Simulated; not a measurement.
# Sharvin conductance of Nb (Im-3m), part 2 of 2

Wanted: the ballistic conductance of Nb (Im-3m) along low-index directions, as a figure of merit for narrow wires.

unnamed code; plane-wave DFT, PBE, PAW files; ballistic transport by layer matching (Landauer), zero bias.

So far, lead conductance per cell (G₀): step 3 (current along the normal of (100)) 2.69.

### Step 7. Transmission mesh of span 20 Å

This rung of the mesh ladder takes 8×8 points.

This step: plane-wave DFT, PBE, PAW files; ballistic transport by layer matching (Landauer), zero bias.

System of this step: Nb. Symmetry: Im-3m, No. 229, cubic system. The conventional cell has a = 3.306 Å, b = 3.306 Å, c = 3.306 Å, α = 90.00°, β = 90.00°, γ = 90.00°. Nearest to Nb lie 8 Nb at 2.86 Å. built on the (1 1 0) plane.

The input, input.yaml:

```yaml
crystal:
  lattice:
    - [2.8633397925, 0.0, 0.0]
    - [-0.9544465975, 2.6995826455, 0.0]
    - [0.0, 0.0, 4.6758143013]
  atoms:
    - { symbol: Nb, position: [0.0, 0.0, 0.0] }
    - { symbol: Nb, position: [0.5, 0.5, 0.5] }
hamiltonian:
  xc: pbe
scf:
  occupations: { method: fermi_dirac, width: 0.1 }
kpoints:
  mp_grid: { grid: [15, 15, 9] }
output:
  transmission: { leads: [[0, 0]], kmesh: [8, 8], e_range: [-0.27, 0.27], de: 0.036 }
```

The run is started by

```
> dft run input.yaml --threads 8 --pin off --max-ram 14336MiB --backend cpu --events-out ev --progress --plain --runs-dir out
```

Run time: 5 s. Hardware: 8 threads of Arm Neoverse V2, shared host; peak memory 0.46 GiB; 25 s of CPU time.

The run finished with changed settings (output.transmission.kmesh = [8, 8]); it serves as a test.

### Step 8. Transmission mesh of span 40 Å

This rung of the mesh ladder takes 16×16 points.

Edit input.yaml of step 7 so:

```diff
@@ -15,2 +15,6 @@
 output:
-  transmission: { leads: [[0, 0]], kmesh: [8, 8], e_range: [-0.27, 0.27], de: 0.036 }
+  transmission:
+    leads: [[0, 0]]
+    kmesh: [16, 16]
+    e_range: [-0.27, 0.27]
+    de: 0.036
```

Run time: 15 s. Hardware: 8 threads; peak memory 0.46 GiB; 69 s of CPU time.

The run finished with changed settings (output.transmission.kmesh = [16, 16]); it serves as a test.

### Step 9. Transmission mesh of span 130 Å: output.transmission.kmesh = [50, 50]

This rung of the mesh ladder takes 50×50 points.

Edit input.yaml of step 8 so:

```diff
@@ -17,3 +17,3 @@
     leads: [[0, 0]]
-    kmesh: [16, 16]
+    kmesh: [50, 50]
     e_range: [-0.27, 0.27]
```

Run time: 2.1 min. Hardware: 8 threads; peak memory 0.46 GiB.

Numbers from this step:

```yaml
free_energy: -9104.6159 eV
energy_at_zero_smearing: -9104.5672 eV
fermi_energy: 17.73 eV
cell_area: 7.730 Å²
estimated_errors_of_the_lead_s_conductance: 0, 1.4, 2.3 % (band edges, k-mesh, distance from neutral)
lead_conductance_per_cell: 1.839 G₀
```

Per spin. Open channels, zone mean, lead against energy, zero at the Fermi level:

```csv
energy (eV),"open channels, zone mean, lead"
-0.270,2.16
-0.234,2.22
-0.198,2.20
-0.162,2.15
-0.126,2.10
-0.090,1.98
-0.054,1.94
-0.018,1.88
0.018,1.81
0.054,1.75
0.090,1.68
0.126,1.63
0.162,1.58
0.198,1.51
0.234,1.43
0.270,1.35
```

Open channels over k1 and k2. At -0.0180 eV from the Fermi level (the log's summary may quote the solved energy on the other side of it).

Values, 12 rows by 16 columns, each cell a mean:
```
2.00 2.00 2.00 1.69 1.15 1.31 1.99 2.00 2.00 2.00 2.36 2.32 1.20 2.00 2.00 2.00
2.00 2.00 2.00 1.84 1.20 1.08 1.23 1.99 2.00 2.08 3.00 2.63 1.04 1.78 2.00 2.00
1.41 1.64 1.64 1.46 1.03 1.82 0.36 0.61 1.28 1.21 1.80 1.26 1.00 1.04 1.30 1.40
1.47 1.12 1.46 1.45 2.16 3.14 2.38 1.94 1.87 2.06 2.13 1.31 1.16 2.49 2.76 2.27
2.00 1.69 0.81 0.62 1.57 3.42 3.19 2.98 2.97 3.00 2.99 1.93 1.13 2.56 2.49 2.04
2.00 2.00 1.99 1.00 0.75 2.78 3.00 3.00 3.00 3.00 2.84 1.65 1.04 2.00 2.00 2.00
2.00 2.00 2.00 1.65 0.81 2.82 3.00 3.00 3.00 3.00 3.02 1.56 0.19 1.67 2.00 2.00
2.04 2.59 2.80 1.84 1.44 2.78 3.00 2.95 2.82 3.22 3.43 2.74 1.35 0.68 1.09 1.87
1.72 2.28 2.22 1.26 1.03 1.54 1.59 1.25 1.30 1.21 2.82 2.20 1.16 1.37 1.31 1.11
1.64 1.62 1.28 1.00 1.26 2.22 1.81 1.76 1.41 0.35 1.32 1.33 1.38 1.88 1.88 1.73
2.00 2.00 1.99 1.32 2.04 3.00 2.34 2.00 2.00 1.90 0.70 1.44 1.52 2.00 2.00 2.00
2.00 2.00 2.00 1.52 1.58 2.39 2.00 2.00 2.00 2.00 1.85 1.31 1.29 2.00 2.00 2.00
```
Columns: k1 (b1) from -0.5 to 0.48; rows upwards: k2 (b2) from -0.5 to 0.48.

K parallel (0, 0); listed up to 1.5 Å⁻¹. Im kz of the slowest decaying states against energy, zero at the Fermi level:

```csv
energy (eV),decay 1 (Å⁻¹),decay 2 (Å⁻¹),decay 3 (Å⁻¹),decay 4 (Å⁻¹)
-0.270,0.134,0.333,0.727,1.15
-0.234,0.118,0.323,0.716,1.15
-0.198,0.0993,0.313,0.704,1.15
-0.162,0.0741,0.303,0.693,1.14
-0.126,0.0301,0.292,0.680,1.14
-0.090,0.281,0.667,1.14,-
-0.054,0.269,0.654,1.13,-
-0.018,0.257,0.640,1.13,-
0.018,0.244,0.625,1.12,-
0.054,0.230,0.610,1.12,-
0.090,0.216,0.593,1.12,-
0.126,0.200,0.576,1.11,-
0.162,0.183,0.556,1.11,-
0.198,0.165,0.535,1.10,-
0.234,0.143,0.511,1.10,-
0.270,0.118,0.483,1.09,-
```

### Step 10. Conductance against the mesh

This step: plane-wave DFT, PBE, PAW files; ballistic transport by layer matching (Landauer), zero bias; conductance against the mesh across the current.

Ballistic conductance of the lead against span of the mesh:

```csv
span of the mesh (Å),ballistic conductance of the lead (S/m²)
20.0,1.6e15
40.0,1.9e15
80.0,1.8e15
130.0,1.8e15
```

### Step 11. Results

```yaml
sharvin_conductance_along_the_normal_of_100: 1.9e15 S/m²
sharvin_conductance_along_the_normal_of_110: 1.8e15 S/m²
sharvin_conductance_along_the_normal_of_111: 1.8e15 S/m²
dos_at_the_fermi_level_per_atom: 1.48 states/eV an atom
r_m_s_fermi_speed: 6.2e5 m/s
resistivity_x_relaxation_time: 5.9e-22 Ω m s
```

In words: Nb (Im-3m) conducts ballistically at 1.8 to 1.9×10¹⁵ S/m², above copper's free-electron value, G0 k_F²/4π = 1.14×10¹⁵ S/m² for k_F = 1.36 Å⁻¹. The mean over these directions is 1.9×10¹⁵ S/m²; for a spherical Fermi surface 3/(4 G/A) would give ρλ = 4.0×10⁻¹⁶ Ω m², and narrow wires want a small ρλ. The best direction conducts 4.1 % more than the worst; with an error estimate of up to 4.2 % on each value, that isn't resolved. This Fermi surface has several sheets, so the spherical formula is a guide alone. With the measured resistivity, 15.2 µΩ cm at 273 K (CRC Handbook of Chemistry and Physics, 84th ed., 2003, Electrical Resistivity of Pure Metals), ρτ gives a relaxation time of 3.9 fs and a mean free path near 2.4 nm. A ballistic conductance counts channels; it says nothing of how often electrons scatter.

[Logs are printed without paths, hosts, clocks, repeated set-up lines and the standing remarks that a program may print on its own settings, such as how far it seeks lower states.]

[Hosts, paths, dates, database ids (printed as entryN), source tags and the programs' standing remarks are cut or masked in the printed files.]
